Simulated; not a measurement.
# Angle-resolved view of bilayer H-MoS2

Wanted: the bands by layer, the work function or ionisation potential, and valence spectra of bilayer H-MoS2.

What experiments report for this system:
- Spin–orbit splitting, A-B exciton energy separation at K, 6 degree twisted bilayer: 150 meV (photoluminescence; artificially stacked bilayer encapsulated in hBN; 5 K; exciton energy difference, only roughly the valence-band spin-orbit splitting; artificially stacked 6 degree twisted bilayer, not ideal 3R). “The optical response of artificially twisted MoS2 bilayers”, 2021, pmc:8382769.
- Band energy, lower valence subband at Gamma, binding energy against Fermi level (approximate): 1.9 eV (ARPES; MBE-grown, nominal 1.4 ML, bilayer growth on graphene/Ir(111); 20 K; Mixed-thickness sample (1.4 ML total coverage); relative to the substrate-dependent Fermi level). “Narrow photoluminescence peak of epitaxial MoS2 on graphene/Ir(111)”, 2018, arxiv:1809.01886.
- Band energy, splitting of the two upper valence bands at Gamma (interlayer coupling of S pz): 720 meV (static ARPES, 80 eV photons; epitaxial bilayer on Ag(111); 70 K; Bilayer supported on metallic Ag(111), not freestanding). “Momentum-resolved linear dichroism in bilayer MoS2”, 2019, arxiv:1910.01848.

Program: an electronic-structure code. Level of theory: DFT, PBEsol, plane-wave PAW, default files, scalar-relativistic, in the first sound run; inputs show where later runs differ. Results are calculated unless marked as measured.

The database entry behind the starting cell differs from later determinations by our own check (about 0.3 % long), so it need not match the best structure at ambient conditions.

### Step 1. The structure

Symmetry: P6_3/mmc, No. 194, hexagonal system. Conventional cell: a = 3.169 Å, b = 3.169 Å, c = 12.324 Å, α = 90.00°, β = 90.00°, γ = 120.00°. Mo has 6 S at 2.41 Å nearest. Nearest to S lie 3 Mo at 2.41 Å. Farther neighbours and most contacts between anions are not listed.

As a file:

```cif
data_structure
_symmetry_space_group_name_H-M 'P6_3/mmc'
_symmetry_Int_Tables_number 194
_cell_length_a 3.1690
_cell_length_b 3.1690
_cell_length_c 12.3240
_cell_angle_alpha 90.000
_cell_angle_beta 90.000
_cell_angle_gamma 120.000
_cell_volume 107.18
loop_
_atom_site_label
_atom_site_type_symbol
_atom_site_symmetry_multiplicity
_atom_site_Wyckoff_symbol
_atom_site_fract_x
_atom_site_fract_y
_atom_site_fract_z
_atom_site_occupancy
Mo1 Mo 2 c 0.66667 0.33333 0.75000 1
S1 S 4 f 0.66667 0.33333 0.37700 1
```

### Step 2. The crystal that the slab is cut from

The crystal itself, as given and without relaxation, is the reference for what the surface changes.

input.yaml

```yaml
crystal:
  lattice:
    - [3.169, 0.0, 0.0]
    - [-1.5845, 2.7444345046, 0.0]
    - [0.0, 0.0, 12.324]
  atoms:
    - { symbol: Mo, position: [0.6666666667, 0.3333333333, 0.75] }
    - { symbol: Mo, position: [0.3333333333, 0.6666666667, 0.25] }
    - { symbol: S, position: [0.6666666667, 0.3333333333, 0.377] }
    - { symbol: S, position: [0.3333333333, 0.6666666667, 0.877] }
    - { symbol: S, position: [0.6666666667, 0.3333333333, 0.123] }
    - { symbol: S, position: [0.3333333333, 0.6666666667, 0.623] }
kpoints:
  mp_grid: { grid: [12, 12, 4] }
scf:
  occupations: { method: fermi_dirac, width: 0.02 }
  n_extra_bands: 12
hamiltonian:
  xc: pbesol
  pseudopotentials: { kind: paw }
output:
  forces: true
  stress: true
  efg: { contact_densities: true }
  dos:
    projected: true
    de: 0.05
    e_range: [-30, 12]
    nscf_kmesh: { grid: [18, 18, 4] }
```

Started as:

```sh
> dft run input.yaml --threads 4 --pin off --max-ram 10240MiB --backend cpu --events-out ev --progress --plain --runs-dir out
```

Numbers of over 12 decimals in the logs are rounded to 6 here.

The log of the run:

```text
scf.n_extra_bands = 12 over 26 filled bands (N_el = 52.0): the run solves 38 bands
Mo: output.efg is read without spin–orbit coupling, which moves field gradients at and beside such atoms by some per cent and up to a factor of two; PAW files take it under magnetization.noncollinear and magnetization.spin_orbit
Engine: dft, x86_64-unknown-linux-gnu
Pseudopotentials: kind: paw
Pseudopotential: Mo, paw, valence charge 14, recommended cutoff 420 eV (normal), Mo.paw
Pseudopotential: S, paw, valence charge 6, recommended cutoff 420 eV (normal), S.paw
Functional definition: PBEsol
  exchange = pbesol_x
  correlation = pbesol_c
Crystal: 6 atoms, lattice volume = 107.183 Å³
Basis set: ecut = 420 eV, 2081 PW (Γ), exchange–correlation on 48×48×180 points (8 copies of the dense FFT grid, shifted against one another)
Bands: 38, of which v1, the nominal top of the filled ones, is band 26 counted from 1 (25 counted from 0)
Symmetry: 24 space group operations
Space group: P63/mmc (ITA 194), of the structure as read, at distance tolerance 4.8e-5 Å
k-points: 57 of 576
Non-local potential: Mo, projectors of the file, l = 0: 3, l = 1: 2, l = 2: 2, l = 3: 1
Non-local potential: S, projectors of the file, l = 0: 2, l = 1: 2, l = 2: 2
PAW form: soft (Blöchl's): semilocal exchange-correlation on the pseudo side does not see the compensation charge
PAW frozen core: Mo, regenerated for the run's functional, and the local potential with it (the file was generated under x = pbe(κ = 0.804, μ = 0.219515), c = pbe(β = 0.066725))
PAW frozen core: S, regenerated for the run's functional, and the local potential with it (the file was generated under x = pbe(κ = 0.804, μ = 0.219515), c = pbe(β = 0.066725))
PAW one-centre angular grid: Mo, 590 points (default); XC on 64 Gauss nodes
PAW one-centre angular grid: S, 110 points (default); XC on 64 Gauss nodes
Initial density: superposition of atomic densities (neutral atoms: chi_scale 0, normalization atom), corrected by the library's trained network
Initial wavefunctions: pseudopotential atomic-orbital guess
Functional: x = pbesol(κ = 0.804, μ = 0.123457), c = pbesol(β = 0.046)
SCF iter   1: F=—  HF=-13340.309763 eV  |F-HF|=—  |Δ(HF+E_count)|=         —  Δρ=6.60e-3  dr2=3.14e-2  ethr=1.77e-3  ⟨swp⟩=6.6  Hψ=9735  notcnv=0  defer=16
preconditioner: auto → Resta (q_TF=auto, 2.418 Å⁻¹)  ε∞=5.9  [insulator: Δε(μ)=0.840 eV  Ē_g=9.737 eV  σ=0.020 eV  W_gap=1.00  n_scr=26 (ndim 8)  ℏωp=21.5 eV  f_vac=0.016  D(μ)=0.00/eV (n_scr^D=0)  ε∞_Penn≈5.9]
SCF iter   2: F=—  HF=-13340.312262 eV  |F-HF|=—  |Δ(HF+E_count)|=   2.50e-3  Δρ=3.58e-3  dr2=7.09e-3  ethr=6.04e-5  ⟨swp⟩=2.7  Hψ=4045  notcnv=0  defer=228
SCF iter   3: F=—  HF=-13340.313682 eV  |F-HF|=—  |Δ(HF+E_count)|=   1.42e-3  Δρ=1.74e-3  dr2=1.96e-3  ethr=1.36e-5  ⟨swp⟩=3.0  Hψ=3723  notcnv=0  defer=228
SCF iter   4: F=—  HF=-13340.314130 eV  |F-HF|=—  |Δ(HF+E_count)|=   4.49e-4  Δρ=1.88e-4  dr2=8.74e-5  ethr=3.77e-6  ⟨swp⟩=2.1  Hψ=2849  notcnv=0  defer=228
SCF iter   5: F=—  HF=-13340.314179 eV  |F-HF|=—  |Δ(HF+E_count)|=   4.88e-5  Δρ=5.20e-5  dr2=3.21e-6  ethr=1.68e-7  ⟨swp⟩=2.0  Hψ=2686  notcnv=0  defer=228
SCF iter   6: F=—  HF=-13340.314182 eV  |F-HF|=—  |Δ(HF+E_count)|=   2.86e-6  Δρ=1.49e-5  dr2=3.84e-7  ethr=6.17e-9  ⟨swp⟩=2.0  Hψ=2829  notcnv=0  defer=228
SCF iter   7: F=-13340.314183 eV  HF=-13340.314183 eV  |F-HF|=9.45e-9  |Δ(HF+E_count)|=   4.76e-7  Δρ=3.46e-6  dr2=1.86e-8  ethr=1.92e-10  ⟨swp⟩=10.4  Hψ=9547  notcnv=0
SCF 1 converged in 7 iterations: F = -13340.314183 eV  dr2 = 1.86e-8
  greatest PAW one-centre occupation: 0.999 electrons in one spin orbital (limit 2), on the Mo atom at site 1 (counted from 0), in its partial waves of l = 0
NSCF: frozen V_eff on 111 k-points
SCF converged after 7 iterations
Free energy (F): -13340.314183 eV
Harris-Foulkes:  -13340.314183 eV  (|F-HF|=9.45e-9)
Internal energy: -13340.314183 eV  (E = F + TS)
E sigma→0 (E₀):  -13340.314183 eV
Fermi energy:    11.218712 eV
--- Per-component energies (eV) ---
  E_band       = -316.092047
  E_kinetic    = 1309.841005
  E_local      = -3925.035838  (includes V_loc(G=0)·N_el)
  E_nonlocal   = 402.655186
  E_hartree    = 1506.785998
  E_xc         = -750.418089
  E_vxc        = -807.937725  (∫ρ·V_xc dr)
  E_paw        = -8623.592467  (= ΣΔE_a)
  E_vpaw       = -309.192246  (= ΣTr[D̂ρ^β])
  E_aug_tail   = 0.000074  (compensation charges beyond the density's cutoff)
  E_ewald      = -3261.216446
  E_core_change = 0.666396  (= ΣΔE_core)
  E_smearing   = -0.000000  (= −TS)
  E_closure    = -0.000000  (closes the sum)
  Σ components = -13340.314183   (vs F -13340.314183, Δ=0.00e0)
--- Forces (eV/Å), atoms counted from 1 ---
  atom   1  Mo    -0.00000000     0.00000000     0.00000000
  atom   2  Mo    -0.00000000    -0.00000000     0.00000000
  atom   3  S      0.00000000    -0.00000000    -0.31273605
  atom   4  S     -0.00000000     0.00000000    -0.31273605
  atom   5  S      0.00000000    -0.00000000     0.31273605
  atom   6  S      0.00000000     0.00000000     0.31273605
  max |Σ_I F_I| component: 1.62e-17 eV/Å
--- Stress (GPa, compression-positive) ---
       -3.272392       0.000000       0.000000
        0.000000      -3.272392      -0.000000
       -0.000000      -0.000000      -2.354167
  P = ⅓ Tr σ = -2.9663 GPa (-29.663 kbar)
--- PAW observables at the nuclei: V_zz in 10²¹ V/m², potentials from the cell's mean, atoms counted from 1 ---
  atom   1  Mo V_zz =    -7.493615   η = 0.0000   by run symmetry: allowed
            electrostatic potential = -6351.057026 V   contact ρ = 594304.775301 e/Å³
  atom   2  Mo V_zz =    -7.493615   η = 0.0000   by run symmetry: allowed
            electrostatic potential = -6351.057026 V   contact ρ = 594304.775301 e/Å³
  atom   3  S  V_zz =    -5.252010   η = 0.0000   by run symmetry: allowed
            electrostatic potential = -1636.463442 V   contact ρ = 19704.384846 e/Å³
  atom   4  S  V_zz =    -5.252010   η = 0.0000   by run symmetry: allowed
            electrostatic potential = -1636.463442 V   contact ρ = 19704.384846 e/Å³
  atom   5  S  V_zz =    -5.252010   η = 0.0000   by run symmetry: allowed
            electrostatic potential = -1636.463442 V   contact ρ = 19704.384846 e/Å³
  atom   6  S  V_zz =    -5.252010   η = 0.0000   by run symmetry: allowed
            electrostatic potential = -1636.463442 V   contact ρ = 19704.384846 e/Å³
--- Band table (eV; the first three rows and the last of 57) ---
  k-point 0: bands = [... 22 lower, 8.6791, 9.6287, 9.6422, 10.8153, 12.9068, 12.9068, 12.9344, 12.9344, ... 8 higher]
  k-point 1: bands = [... 22 lower, 8.6722, 8.9565, 10.1771, 10.7510, 12.9075, 12.9075, 12.9246, 12.9246, ... 8 higher]
  k-point 2: bands = [... 22 lower, 8.6557, 8.6557, 10.5463, 10.5463, 12.9123, 12.9123, 12.9123, 12.9123, ... 8 higher]
  k-point 56: bands = [... 22 lower, 7.9498, 7.9498, 10.0995, 10.0995, 11.8487, 11.8487, 13.0669, 13.0669, ... 8 higher]
```

Elapsed: 6.2 s, on 4 threads of Intel Xeon Platinum 8488C (Sapphire Rapids), shared host; peak memory 0.62 GiB.

Numbers from this step:

| Property | Result |
| --- | --- |
| free energy | -13340.3142 eV |
| Fermi energy | 11.22 eV |
| symmetry operations | 24 |
| pressure | -2.966 GPa |
| gap on the k-mesh | 0.8415 eV |
| zero of energy | valence-band maximum |
| share of occupied states in no projected shell | 0.0109 of the occupied states in the window |

This run's widths, added to any smearing of the DOS itself: Gaussian 0.15 eV, Lorentzian 0.05 eV plus 0.05 an eV of depth. Intensity against binding energy, zero at the valence-band maximum; values in % of the maximum within 13 eV:

| binding energy (eV) | 21.2 eV | 40.8 eV | 100 eV | 1486.7 eV | 5950 eV |
| --- | --- | --- | --- | --- | --- |
| -1 | 0.696 | 0.669 | 0.802 | 0.776 | 0.344 |
| 0 | 2.47 | 2.41 | 2.15 | 2.47 | 0.966 |
| 1 | 54.7 | 54.9 | 30.8 | 49.1 | 16.2 |
| 2 | 43.6 | 34.5 | 78.4 | 45.7 | 16.3 |
| 3 | 49.4 | 45.6 | 51.1 | 47.3 | 16.3 |
| 4 | 60.3 | 54.6 | 72.6 | 61.3 | 23.5 |
| 5 | 33.8 | 29.8 | 47.2 | 36.3 | 15.1 |
| 6 | 53.0 | 47.4 | 65.5 | 53.0 | 19.8 |
| 7 | 5.07 | 4.59 | 7.20 | 5.75 | 2.60 |
| 8 | 1.31 | 1.36 | 2.22 | 2.09 | 1.28 |
| 9 | 0.660 | 0.905 | 1.66 | 1.84 | 1.45 |
| 10 | 0.409 | 0.937 | 1.96 | 2.50 | 2.27 |
| 11 | 0.281 | 1.57 | 3.61 | 5.00 | 4.86 |
| 12 | - | 5.97 | 13.8 | 20.0 | 19.8 |
| 13 | - | 26.5 | 66.8 | 95.8 | 96.5 |
| 14 | - | 6.73 | 22.0 | 30.4 | 32.7 |
| 15 | - | 1.98 | 6.63 | 9.21 | 10.2 |
| 16 | - | 0.719 | 2.06 | 2.84 | 2.98 |

Maxima picked by a test of local sharpness, so broad peaks and shoulders can be missing; peaks within 0.45 eV of a curve's cut are left out. Valence peaks, by row:

| photon energy (eV) | binding energy (eV) | height (% of the maximum within 13 eV) | main shell | its share (%) |
| --- | --- | --- | --- | --- |
| 21.2 | 5.898 | 54.34 | Mo 4d | 70.31 |
| 21.2 | 4.448 | 56.65 | Mo 4d | 68.68 |
| 21.2 | 3.798 | 76.09 | Mo 4d | 73.25 |
| 21.2 | 2.598 | 74.65 | Mo 4d | 67.71 |
| 21.2 | 1.398 | 100 | Mo 4d | 87.7 |
| 40.8 | 12.85 | 28.69 | Mo 4d | 54.28 |
| 40.8 | 5.898 | 48.56 | Mo 4d | 84.66 |
| 40.8 | 4.448 | 50.85 | Mo 4d | 82.28 |
| 40.8 | 3.798 | 69.39 | Mo 4d | 86.36 |
| 40.8 | 2.648 | 65.9 | Mo 4d | 83.68 |
| 40.8 | 1.398 | 100 | Mo 4d | 94.27 |
| 100 | 12.9 | 69.14 | S 3s | 93.35 |
| 100 | 5.798 | 67.44 | S 3p | 89.1 |
| 100 | 4.498 | 77.86 | S 3p | 84.85 |
| 100 | 3.798 | 85.77 | S 3p | 87.7 |
| 100 | 2.548 | 100 | S 3p | 89.98 |
| 100 | 2.048 | 79.64 | S 3p | 93.51 |
| 100 | 1.448 | 60.09 | S 3p | 77.39 |
| 1487 | 12.85 | 100 | S 3s | 86.48 |
| 1487 | 5.848 | 54.25 | Mo 4d | 58.43 |
| 1487 | 4.498 | 62.68 | Mo 4d | 51.37 |
| 1487 | 3.798 | 74.82 | Mo 4d | 61.97 |
| 1487 | 2.598 | 75.57 | Mo 4d | 55.63 |
| 1487 | 1.448 | 90.59 | Mo 4d | 80.16 |
| 5950 | 12.9 | 100 | S 3s | 94.61 |
| 5950 | 5.848 | 20.22 | Mo 4d | 47.38 |
| 5950 | 4.498 | 27.68 | Mo 4d | 35.15 |
| 5950 | 3.798 | 26.86 | Mo 4d | 52.16 |
| 5950 | 2.598 | 27.55 | Mo 4d | 46.11 |
| 5950 | 1.448 | 30.5 | Mo 4d | 71.94 |

The spectra weight each projected shell by its atomic cross section (Dirac–Hartree–Slater) and angular factor, for linear light with the analyser at 54.7° from the polarisation. Broadening, on top of any smearing of the DOS itself: a Gaussian of 0.15 eV and a Lorentzian of 0.05 eV plus 0.05 times the binding energy (full widths), Fermi edge at 300 K. Curves are cut 10 eV under the photon energy, above any shell that the free atom's threshold puts out of reach, or at the lower edge of the window: 11.2 eV at 21.2 eV, 16.4 eV at 40.8 eV, 16.4 eV at 100 eV, 16.4 eV at 1486.7 eV and 16.4 eV at 5950 eV. Dipole terms alone, which is rough above 3 keV; no background, satellites or final-state effects.

Share of each shell in the spectrum's area (%), by photon energy:

| shell | 21.2 eV | 40.8 eV | 100 eV | 1486.7 eV | 5950 eV |
| --- | --- | --- | --- | --- | --- |
| Mo 5s | 0.0 | 0.1 | 0.5 | 1.1 | 4.0 |
| Mo 4d | 72.6 | 81.0 | 6.8 | 43.2 | 21.9 |
| S 3s | 0.0 | 7.3 | 25.4 | 34.1 | 62.4 |
| S 3p | 27.3 | 11.5 | 67.3 | 21.4 | 11.2 |

(Continued in part 2 of 3.)

[Logs are printed without paths, hosts, clocks, repeated set-up lines and the standing remarks that a program may print on its own settings, such as how far it seeks lower states.]

[Hosts, paths, dates, database ids (printed as entryN), source tags and the programs' standing remarks are cut or masked in the printed files.]

[Maps of the electrostatic potential energy from the program leave out the sawtooth potential of an applied field or a dipole correction, so their vacuum need not be flat; work functions include it.]
